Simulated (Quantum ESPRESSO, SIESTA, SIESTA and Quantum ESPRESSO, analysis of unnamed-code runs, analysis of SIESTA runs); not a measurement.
**Levels of V_Si in SiC (F-43m), rung by rung (SIESTA and Quantum ESPRESSO)**

We place the charge-transition levels of V_Si in SiC (F-43m) with atom-centred orbitals, then repeat the energies at other levels of method to see what holds. Model: a cell of 54 host atoms with 1 Si taken out.

Program: SIESTA and Quantum ESPRESSO. Level of theory: SIESTA numerical-orbital DFT, PBEsol, DZP basis, PseudoDojo 0.4.1 potentials converted to PSML; charged supercells in a uniform background, point-charge correction with alignment at far sites. Results are calculated unless marked as measured.

This is a report of a sequence of runs, with most program output left out.

## (1) Starting point

The cell holds 53 atoms: 26 Si and 27 C. Cell: a = 9.283 Å, b = 9.283 Å, c = 9.283 Å, α = 60.0°, β = 60.0°, γ = 60.0°. It derives from SiC (space group F-43m). Nearest the centre at fractional (0.333, 0.667, 0.667): C35 at 1.89 Å, C18 at 1.89 Å, C30 at 1.89 Å, C34 at 1.89 Å, Si25 at 3.09 Å, Si13 at 3.09 Å, Si21 at 3.09 Å, Si50 at 3.09 Å.

Structure file:

```
CELL_PARAMETERS angstrom
0.00000 6.56441 6.56441
6.56441 0.00000 6.56441
6.56441 6.56441 0.00000
ATOMIC_POSITIONS crystal
Si 0.00000 0.00000 0.00000
C 0.08333 0.08333 0.08333
Si 0.00000 0.00000 0.33333
C 0.08333 0.08333 0.41667
Si 0.00000 0.00000 0.66667
C 0.08333 0.08333 0.75000
Si 0.00000 0.33333 0.00000
C 0.08333 0.41667 0.08333
Si 0.00000 0.33333 0.33333
C 0.08333 0.41667 0.41667
Si 0.00000 0.33333 0.66667
C 0.08333 0.41667 0.75000
Si 0.00000 0.66667 0.00000
C 0.08333 0.75000 0.08333
Si 0.00000 0.66667 0.33333
C 0.08333 0.75000 0.41667
Si 0.00000 0.66667 0.66667
C 0.08333 0.75000 0.75000
Si 0.33333 0.00000 0.00000
C 0.41667 0.08333 0.08333
Si 0.33333 0.00000 0.33333
C 0.41667 0.08333 0.41667
Si 0.33333 0.00000 0.66667
C 0.41667 0.08333 0.75000
Si 0.33333 0.33333 0.00000
C 0.41667 0.41667 0.08333
Si 0.33333 0.33333 0.33333
C 0.41667 0.41667 0.41667
Si 0.33333 0.33333 0.66667
C 0.41667 0.41667 0.75000
Si 0.33333 0.66667 0.00000
C 0.41667 0.75000 0.08333
Si 0.33333 0.66667 0.33333
C 0.41667 0.75000 0.41667
C 0.41667 0.75000 0.75000
Si 0.66667 0.00000 0.00000
C 0.75000 0.08333 0.08333
Si 0.66667 0.00000 0.33333
C 0.75000 0.08333 0.41667
Si 0.66667 0.00000 0.66667
C 0.75000 0.08333 0.75000
Si 0.66667 0.33333 0.00000
C 0.75000 0.41667 0.08333
Si 0.66667 0.33333 0.33333
C 0.75000 0.41667 0.41667
Si 0.66667 0.33333 0.66667
C 0.75000 0.41667 0.75000
Si 0.66667 0.66667 0.00000
C 0.75000 0.75000 0.08333
Si 0.66667 0.66667 0.33333
C 0.75000 0.75000 0.41667
Si 0.66667 0.66667 0.66667
C 0.75000 0.75000 0.75000
```

The host's dielectric constants go in as inputs: 7.10 for the electrons alone, 10.43 with the ions, from a response run on this crystal (DFPT, PBEsol, Quantum ESPRESSO) at that run's own cell.

The cell's shortest repeat is 9.3 Å.

The primitive cell was relaxed at this level beforehand, to 20.95 Å³.

The defect-free supercell was relaxed beforehand, from displaced atoms: they ended at most 0.01 Å from the sites they started about, so the symmetric structure holds.

## (2) Band edges

Levels are counted from the valence top, which comes from the unit cell, dense mesh; the energy of the host comes from the defect-free supercell at the defects' own k-points, so that the host's part of the sampling error cancels.

host.fdf reads:

```
SystemName                      SiC
SystemLabel                     host
NumberOfSpecies                 2
NumberOfAtoms                   2
%block ChemicalSpeciesLabel
  1   14 Si
  2    6 C
%endblock ChemicalSpeciesLabel
LatticeConstant                 1.0 Ang
%block LatticeVectors
     0.000001000     2.188136000     2.188136000
     2.188136000     0.000001000     2.188136000
     2.188136000     2.188136000     0.000001000
%endblock LatticeVectors
AtomicCoordinatesFormat         Fractional
%block AtomicCoordinatesAndAtomicSpecies
     0.000003199     0.000003199     0.000003199  1
     0.249996972     0.249996972     0.249996972  2
%endblock AtomicCoordinatesAndAtomicSpecies
%block kgrid.MonkhorstPack
   12   0   0  0.00
    0  12   0  0.00
    0   0  12  0.00
%endblock kgrid.MonkhorstPack
XC.Functional                   GGA
XC.Authors                      PBEsol
PAO.BasisSize                   DZP
PAO.EnergyShift                 0.005 Ry
Mesh.Cutoff                     300 Ry
OccupationFunction              FD
ElectronicTemperature           0.01 eV
MaxSCFIterations                150
SCF.MustConverge                true
SCF.Mixer.Method                Pulay
SCF.Mixer.Weight                0.2
SCF.Mixer.History               10
SCF.DM.Tolerance                1.0e-4
SCF.H.Tolerance                 1.0e-3 eV
WriteForces                     true
Charge.Mulliken                 end
```

Command:

```sh
> OMP_NUM_THREADS=1 siesta host.fdf > host.out
```

Elapsed: 22 s, on 1 MPI rank of Arm Neoverse V2, shared host; peak memory 0.2 GiB.

The gap at this level is 1.23 eV.

Test of the sampling: at one point at (¼, ¼, ¼) the host's energy lies 128 meV an atom above its value on the primitive cell's dense mesh, too far, so all defect runs take a 2×2×2 mesh.

## (3) Relaxing each charge state

Each state starts from the atoms near the defect displaced at random, so that no symmetry of the ideal site is imposed. An odd electron count needs spin polarisation, and the total moment is held fixed to keep the state apart from its neighbours in spin. Basis functions without a nucleus stand at the vacant site, for electrons that may collect there. Charge −2 is shown in full.

defect.fdf reads:

```
SystemName                      Si26C27
SystemLabel                     defect
NumberOfSpecies                 3
NumberOfAtoms                   54
%block ChemicalSpeciesLabel
  1   14 Si
  2    6 C
  3  -14 Si_ghost
%endblock ChemicalSpeciesLabel
LatticeConstant                 1.0 Ang
%block LatticeVectors
     0.000003000     6.564408000     6.564408000
     6.564408000     0.000003000     6.564408000
     6.564408000     6.564408000     0.000003000
%endblock LatticeVectors
AtomicCoordinatesFormat         Fractional
%block AtomicCoordinatesAndAtomicSpecies
    -0.005075648    -0.002195097     0.002940141  1
     0.083332324     0.083332324     0.083332324  2
     0.002271369     0.004096893     0.327338656  1
     0.088631610     0.083568296     0.411200015  2
     0.006592443    -0.002368258     0.664703974  1
     0.083723224     0.077303798     0.754495430  2
    -0.005775659     0.334645802    -0.000311491  1
     0.080143637     0.415569257     0.089802996  2
     0.000001066     0.333334400     0.333334400  1
     0.083332324     0.416665657     0.416665657  2
     0.000001066     0.333334400     0.666667733  1
     0.084791210     0.419232123     0.743447628  2
     0.000982837     0.666332466    -0.005648107  1
     0.082209901     0.744738058     0.084437704  2
     0.000001066     0.666667733     0.333334400  1
     0.077326020     0.749724668     0.418771060  2
     0.001144210     0.660618515     0.671130944  1
     0.085351941     0.746109889     0.755238656  2
     0.333334400     0.000001066     0.000001066  1
     0.416665657     0.083332324     0.083332324  2
     0.327164227    -0.000093429     0.336862458  1
     0.414085966     0.082588665     0.413568869  2
     0.336780237    -0.006196836     0.666639938  1
     0.416665657     0.083332324     0.749998991  2
     0.334712062     0.330433103    -0.004061012  1
     0.418441241     0.420495745     0.084028209  2
     0.333334400     0.333334400     0.333334400  1
     0.417224474     0.419292700     0.419854341  2
     0.337617614     0.330370564     0.662134057  1
     0.416912097     0.415167440     0.745384303  2
     0.336295517     0.660170891     0.002396764  1
     0.416665657     0.749998991     0.083332324  2
     0.329071192     0.672822410     0.332095081  1
     0.413639705     0.756090692     0.417010489  2
     0.410371689     0.752553030     0.750306028  2
     0.666667733     0.000001066     0.000001066  1
     0.749998991     0.083332324     0.083332324  2
     0.672011913     0.000788710     0.328028407  1
     0.749998991     0.083332324     0.416665657  2
     0.666667733     0.000001066     0.666667733  1
     0.749998991     0.083332324     0.749998991  2
     0.661066929     0.333430474     0.000356883  1
     0.749998991     0.416665657     0.083332324  2
     0.671707665     0.334568086     0.327808641  1
     0.752531168     0.410282435     0.417279033  2
     0.667721289     0.338366978     0.661069391  1
     0.748275834     0.423124468     0.746602211  2
     0.666667733     0.666667733     0.000001066  1
     0.749998991     0.749998991     0.083332324  2
     0.664622143     0.672925329     0.332931882  1
     0.745959144     0.747514224     0.422595967  2
     0.662082801     0.669199011     0.663921072  1
     0.749998991     0.749998991     0.749998991  2
     0.333334400     0.666667733     0.666667733  3
%endblock AtomicCoordinatesAndAtomicSpecies
%block kgrid.MonkhorstPack
    2   0   0  0.50
    0   2   0  0.50
    0   0   2  0.50
%endblock kgrid.MonkhorstPack
XC.Functional                   GGA
XC.Authors                      PBEsol
PAO.BasisSize                   DZP
PAO.EnergyShift                 0.005 Ry
Mesh.Cutoff                     300 Ry
NetCharge                       -2.0
Spin                            polarized
%block DM.InitSpin
     5   0.400
    18   0.400
    30   0.400
    34   0.400
    35   0.400
%endblock DM.InitSpin
Spin.Fix                        true
Spin.Total                      2.0
OccupationFunction              FD
ElectronicTemperature           0.01 eV
MaxSCFIterations                150
SCF.MustConverge                true
SCF.Mixer.Method                Pulay
SCF.Mixer.Weight                0.1
SCF.Mixer.History               10
SCF.DM.Tolerance                3.0e-4
SCF.H.Tolerance                 3.0e-3 eV
WriteForces                     true
Charge.Mulliken                 end
SaveRho                         true
SaveElectrostaticPotential      true
Charge.Hirshfeld                end
Charge.Voronoi                  end
MD.TypeOfRun                    Broyden
MD.Steps                        90
MD.MaxForceTol                  0.04 eV/Ang
MD.MaxDispl                     0.15 Ang
WriteCoorStep                   true
AtomCoorFormatOut               Fractional
%block Geometry.Constraints
  atom [54]
%endblock Geometry.Constraints
```

Command:

```sh
> OMP_NUM_THREADS=1 siesta defect.fdf > defect.out
```

Wall time 39 min (1 MPI rank); peak memory 1.2 GiB.

The steps and moves of this run count from the displaced start.

Relaxation path:

| step | energy less that of the first step (eV) | largest force (eV/Å) |
| --- | --- | --- |
| 0 | 0.0000 | 2.7104 |
| 1 | -1.2935 | 0.9767 |
| 2 | -1.4768 | 0.6263 |
| 3 | -1.5494 | 0.4392 |
| 4 | -1.5821 | 0.2720 |
| 5 | -1.5982 | 0.1192 |
| 6 | -1.6028 | 0.0346 |

The atoms that moved most (Å):

| atom | dx | dy | dz | length |
| --- | --- | --- | --- | --- |
| C35 | 0.044 | 0.100 | 0.080 | 0.135 |
| C18 | 0.045 | -0.108 | -0.054 | 0.129 |
| C34 | -0.101 | -0.049 | 0.040 | 0.120 |
| C30 | -0.030 | 0.086 | -0.055 | 0.107 |
| Si31 | 0.002 | -0.064 | 0.028 | 0.070 |
| Si29 | 0.065 | 0.008 | 0.013 | 0.067 |
| Si38 | 0.029 | -0.005 | -0.049 | 0.058 |
| C26 | -0.031 | -0.021 | -0.042 | 0.057 |

Neighbours of the ideal centre at the end:

| atom | distance (Å) |
| --- | --- |
| C35 | 1.998 |
| C18 | 1.999 |
| C34 | 2.002 |
| C30 | 2.006 |
| Si52 | 3.054 |
| Si5 | 3.054 |
| Si23 | 3.054 |
| Si31 | 3.057 |
| Si25 | 3.057 |
| Si50 | 3.059 |
| Si13 | 3.062 |
| Si46 | 3.062 |
| Si33 | 3.065 |
| Si21 | 3.067 |
| Si17 | 3.068 |
| Si29 | 3.068 |

Energies on the run's own zero. States near gap, by row:

| spin | k | band | energy (eV) | filled by count |
| --- | --- | --- | --- | --- |
| up | 0 | 104 | -7.049 | 1 |
| up | 0 | 105 | -7.047 | 1 |
| up | 0 | 106 | -6.064 | 1 |
| up | 0 | 107 | -5.716 | 1 |
| up | 0 | 108 | -5.715 | 1 |
| up | 0 | 109 | -4.355 | 0 |
| up | 0 | 110 | -4.351 | 0 |
| up | 0 | 111 | -4.338 | 0 |
| up | 0 | 112 | -3.635 | 0 |
| up | 1 | 104 | -7.365 | 1 |
| up | 1 | 105 | -7.127 | 1 |
| up | 1 | 106 | -6.619 | 1 |
| up | 1 | 107 | -5.849 | 1 |
| up | 1 | 108 | -5.795 | 1 |
| up | 1 | 109 | -4.932 | 0 |
| up | 1 | 110 | -3.76 | 0 |
| up | 1 | 111 | -3.745 | 0 |
| up | 1 | 112 | -3.173 | 0 |
| down | 0 | 102 | -7.398 | 1 |
| down | 0 | 103 | -7.397 | 1 |
| down | 0 | 104 | -7 | 1 |
| down | 0 | 105 | -6.998 | 1 |
| down | 0 | 106 | -5.458 | 1 |
| down | 0 | 107 | -5.038 | 0 |
| down | 0 | 108 | -5.035 | 0 |
| down | 0 | 109 | -4.338 | 0 |
| down | 0 | 110 | -4.333 | 0 |
| down | 1 | 102 | -7.473 | 1 |
| down | 1 | 103 | -7.323 | 1 |
| down | 1 | 104 | -7.07 | 1 |
| down | 1 | 105 | -6.974 | 1 |
| down | 1 | 106 | -5.999 | 1 |
| down | 1 | 107 | -5.24 | 0 |
| down | 1 | 108 | -5.127 | 0 |
| down | 1 | 109 | -4.897 | 0 |
| down | 1 | 110 | -3.728 | 0 |

Spin density in the ac plane at fractional y = 0.667, through the centre, with atoms of Si within 0.45 Å of it.

Values in units of 1e-2 e/Å³, 13 rows by 16 columns, each cell a mean:
```
-0.1  0.0  0.0  0.0  0.0 -0.1  0.1  0.2  0.1  0.0  0.0  0.0  0.0  0.0  0.0  0.2
 0.5  0.6  1.1  0.3  0.4  1.0  0.5  0.7  0.6  0.1  0.1  0.1  0.1  0.1  0.1  0.8
 0.8  3.3  7.5  2.4  0.6  2.5  6.5  3.2  0.8  0.4  0.2  0.6  0.6  0.7  0.2  0.6
 0.0  1.5  7.5  4.3  0.7  0.7  4.2  6.4  1.5  0.0  0.1  0.6  0.8  0.8  0.6  0.2
 0.0  0.1  1.2  1.5  0.4  0.1  0.5  1.4  1.1  0.1  0.0  0.1  0.2  0.2  0.3  0.1
 0.0  0.0  0.1  0.2  0.4  1.5  2.5  1.3  0.4  0.1  0.0  0.0  0.0  0.0  0.0  0.0
 0.0  0.1  0.0  0.0  0.3  2.4  7.9  6.9  1.7  0.2  0.0  0.1  0.1  0.0  0.0  0.0
 0.0  0.0  0.1  0.0  0.0  0.2  1.7  3.1  1.0  0.0  0.0  0.0  0.1  0.0  0.0  0.0
 0.0  0.0  0.0  0.0  0.0  0.0  0.1  0.8  0.9  0.2  0.0  0.0  0.0  0.0  0.0  0.0
 0.0  0.0  0.0  0.0  0.0  0.4  0.3  0.3  0.4  0.2  0.1  0.5  0.3  0.0  0.0  0.0
 0.0  0.0  0.0  0.0  0.0  0.3  0.9  0.6  0.1  0.0  0.1  0.9  0.8  0.2  0.0  0.0
 0.0  0.1  0.1  0.0  0.0  0.4  0.8  0.7  0.2  0.0  0.0  0.3  0.5  0.8  0.5  0.0
 0.0  0.0  0.0  0.0  0.0  0.2  0.5  0.6  0.2  0.0  0.0  0.0  0.2  0.7  0.6  0.2
```
Columns run along a (9.3 Å), rows up along c (9.3 Å). Atoms in or near the plane, at fractional coordinates: Si at (0.00, 0.00), Si at (0.00, 0.33), Si at (0.00, 0.67), Si at (0.33, 0.00), Si at (0.33, 0.34), Si at (0.67, 0.00), Si at (0.66, 0.34), Si at (0.66, 0.67).

Valence density in the ac plane at fractional y = 0.667, through the centre, with atoms of Si within 0.45 Å of it. It is the smooth field of the valence electrons, not physical close to the nuclei.

Ten even steps from '0' (0.36 × 1e-1 e/Å³) to '9' (9.93 × 1e-1 e/Å³), each cell a mean:
```
01222122102321222112221222
33321012334321012343210113
56531001256531001355410012
47752000147752111357631112
47973100026885322358964222
57874100013687532458986433
35664100001356642246776531
02442100000123441024444431
11221000000001122112221222
34321000000000012343210012
45531000011100001355410002
46753100123321001357631111
47985321245654212358964212
46998542357887532358986432
35677652136777641246776531
03444442013544541024444430
11222122112322232112221221
34321012344321112343210012
46531001256421001355410012
46753101247742101357631111
47985321258974212358964212
46998542357997532358996433
35677652246776642246776531
02444442013444441014444430
```
Columns run along a (9.3 Å), rows up along c (9.3 Å). Atoms in or near the plane, at fractional coordinates: Si at (0.00, 0.00), Si at (0.00, 0.33), Si at (0.00, 0.67), Si at (0.33, 0.00), Si at (0.33, 0.34), Si at (0.67, 0.00), Si at (0.66, 0.34), Si at (0.66, 0.67).

The states that were run, at 2×2×2 shifted by half a step, on 1 MPI rank of Arm Neoverse V2, shared host:

| charge | moment (μB) | outcome | structures computed | largest displacement of a host atom from its site (Å) | lowest empty less highest filled level (eV) | time |
| --- | --- | --- | --- | --- | --- | --- |
| −2 | 0 | converged | 7 | 0.12 | -0.08 | 35 min |
| −2 | 2 | converged | 7 | 0.11 | 0.22 | 39 min |
| −1 | 3 | converged | 7 | 0.13 | 0.08 | 40 min |
| 0 | 0 | converged | 7 | 0.17 | 0.21 | 23 min |
| −1 | 1 | not converged | - | - | - | 83 min |
| 0 | 2 | converged | 7 | 0.17 | -0.36 | 67 min |
| +2 | 0 | converged | 10 | 0.27 | 0.23 | 40 min |
| +1 | 1 | converged | 8 | 0.21 | -0.18 | 67 min |
| 0 | 4 | converged | 14 | 0.17 | -0.73 | 88 min |

At charge −2 (moment 0 μB), 0 (moment 2 μB), +1 and 0 (moment 4 μB) filled and empty levels, counted over both spins and all k-points, touch or overlap: the last carrier shares a level or a band, or the held moment keeps an electron of one spin above an empty level of the other.

Against the host's sites the lattice moves most at charge +2 (0.27 Å); the smallest move among the states is 0.11 Å.

## (4) Corrections and levels

A charged cell interacts with its images and the background. The point-charge term, screened by the static dielectric constant, takes that out, and the potential far from the defect is aligned with the host's. Chemical potentials: C (diamond) and Si (diamond), run alike.

By state, in eV; the first energy still holds the atoms taken out or put in:

| charge | moment (μB) | energy over the host, electrons at the valence top | point-charge term | potential shift at far sites | its spread | correction |
| --- | --- | --- | --- | --- | --- | --- |
| −2 | 0 | 124.841 | 0.964 | 0.104 | 0.103 | 0.755 |
| −2 | 2 | 124.577 | 0.964 | 0.104 | 0.100 | 0.755 |
| −1 | 3 | 123.675 | 0.241 | 0.056 | 0.073 | 0.185 |
| 0 | 0 | 122.735 | 0.000 | - | - | 0.000 |
| 0 | 2 | 123.023 | 0.000 | - | - | 0.000 |
| 0 | 4 | 123.823 | 0.000 | - | - | 0.000 |
| +1 | 1 | 122.480 | 0.241 | -0.071 | 0.025 | 0.170 |
| +2 | 0 | 122.472 | 0.964 | -0.146 | 0.011 | 0.672 |

Potentials at atomic sites for charge −2 at 2 μB, some of the atoms; distances and the model charge refer to the site on which the defect was built:

| atom | distance from that site (Å) | potential less the host's (eV) | point-charge model (eV) |
| --- | --- | --- | --- |
| C35 | 1.998 | 1.455 | 0.459 |
| Si5 | 3.054 | 0.135 | 0.038 |
| Si13 | 3.062 | 0.134 | 0.036 |
| Si29 | 3.068 | 0.130 | 0.035 |
| C22 | 3.630 | -0.060 | -0.072 |
| C28 | 3.634 | -0.067 | -0.072 |
| Si38 | 4.367 | -0.206 | -0.162 |
| C32 | 4.759 | 0.109 | -0.134 |
| Si19 | 5.351 | -0.080 | -0.163 |
| Si40 | 5.356 | -0.081 | -0.163 |
| C37 | 5.681 | -0.148 | -0.199 |

Over the charge states the far sites scatter by a standard deviation of up to 0.10 eV about the model, a measure of how poorly the alignment is known.

Limit set by the element alone; other compounds of these elements are not counted. Chemical potentials from the elements' reference states: C 0.00 eV, Si -0.50 eV. Formation energies (C-rich), with the Fermi level at the valence top and at the conduction bottom (gap 1.23 eV):

| charge | at valence top (eV) | at conduction bottom (eV) | correction included (eV) |
| --- | --- | --- | --- |
| +2 | 7.62 | 10.09 | 0.67 |
| +1 | 7.12 | 8.36 | 0.17 |
| 0 | 7.21 | 7.21 | 0.00 |
| −1 | 8.33 | 7.10 | 0.18 |
| −2 | 9.81 | 7.34 | 0.76 |

```tsv
Fermi level (eV)	lowest formation energy (eV)
0.00	7.12
0.11	7.21
0.22	7.21
0.34	7.21
0.45	7.21
0.56	7.21
0.67	7.21
0.79	7.21
0.90	7.21
1.01	7.21
1.12	7.21
1.23	7.10
```

Limit set by the element alone; other compounds of these elements are not counted. Chemical potentials from the elements' reference states: Si 0.00 eV, C -0.50 eV. Formation energies (Si-rich), with the Fermi level at the valence top and at the conduction bottom (gap 1.23 eV):

| charge | at valence top (eV) | at conduction bottom (eV) | correction included (eV) |
| --- | --- | --- | --- |
| +2 | 8.12 | 10.59 | 0.67 |
| +1 | 7.62 | 8.86 | 0.17 |
| 0 | 7.71 | 7.71 | 0.00 |
| −1 | 8.84 | 7.60 | 0.18 |
| −2 | 10.31 | 7.84 | 0.76 |

(Fermi level (eV), lowest formation energy (eV)): (0.00, 7.62), (0.11, 7.71), (0.22, 7.71), (0.34, 7.71), (0.45, 7.71), (0.56, 7.71), (0.67, 7.71), (0.79, 7.71), (0.90, 7.71), (1.01, 7.71), (1.12, 7.71), (1.23, 7.60)

So at this level: (+2/+1) at -0.49 eV (0.01 without the correction), (+1/0) at 0.08 eV (0.25 without the correction), (0/−1) at 1.13 eV (0.94 without the correction) and (−1/−2) at 1.47 eV (0.90 without the correction), in a gap of 1.23 eV. (+2/+1) and (−1/−2) lie outside the gap, so the charge beyond is not the lowest at any Fermi level in the gap, within the error of the correction.

(Continued in part 2 of 2.)

[Logs are printed without paths, hosts, clocks, repeated set-up lines and the standing remarks that a program may print on its own settings, such as how far it seeks lower states.]

[Hosts, paths, dates, database ids (printed as entryN), source tags and the programs' standing remarks are cut or masked in the printed files.]

[For some hosts the program warned that the k-mesh of the response run may be too coarse for force constants and the static dielectric constant; such warnings are not shown here.]

[Charge tables in the logs are Mulliken or Hirshfeld populations, whose sizes and signs can differ; where basis functions stand at a vacancy, SIESTA counts their charge against the missing atom's valence.]

[In relaxation paths of CP2K, step 0 can be the structure after the first move, since the trajectory file begins there, and the last row can be the final structure solved once more.]

[This study's Quantum ESPRESSO runs used version 7.5.]
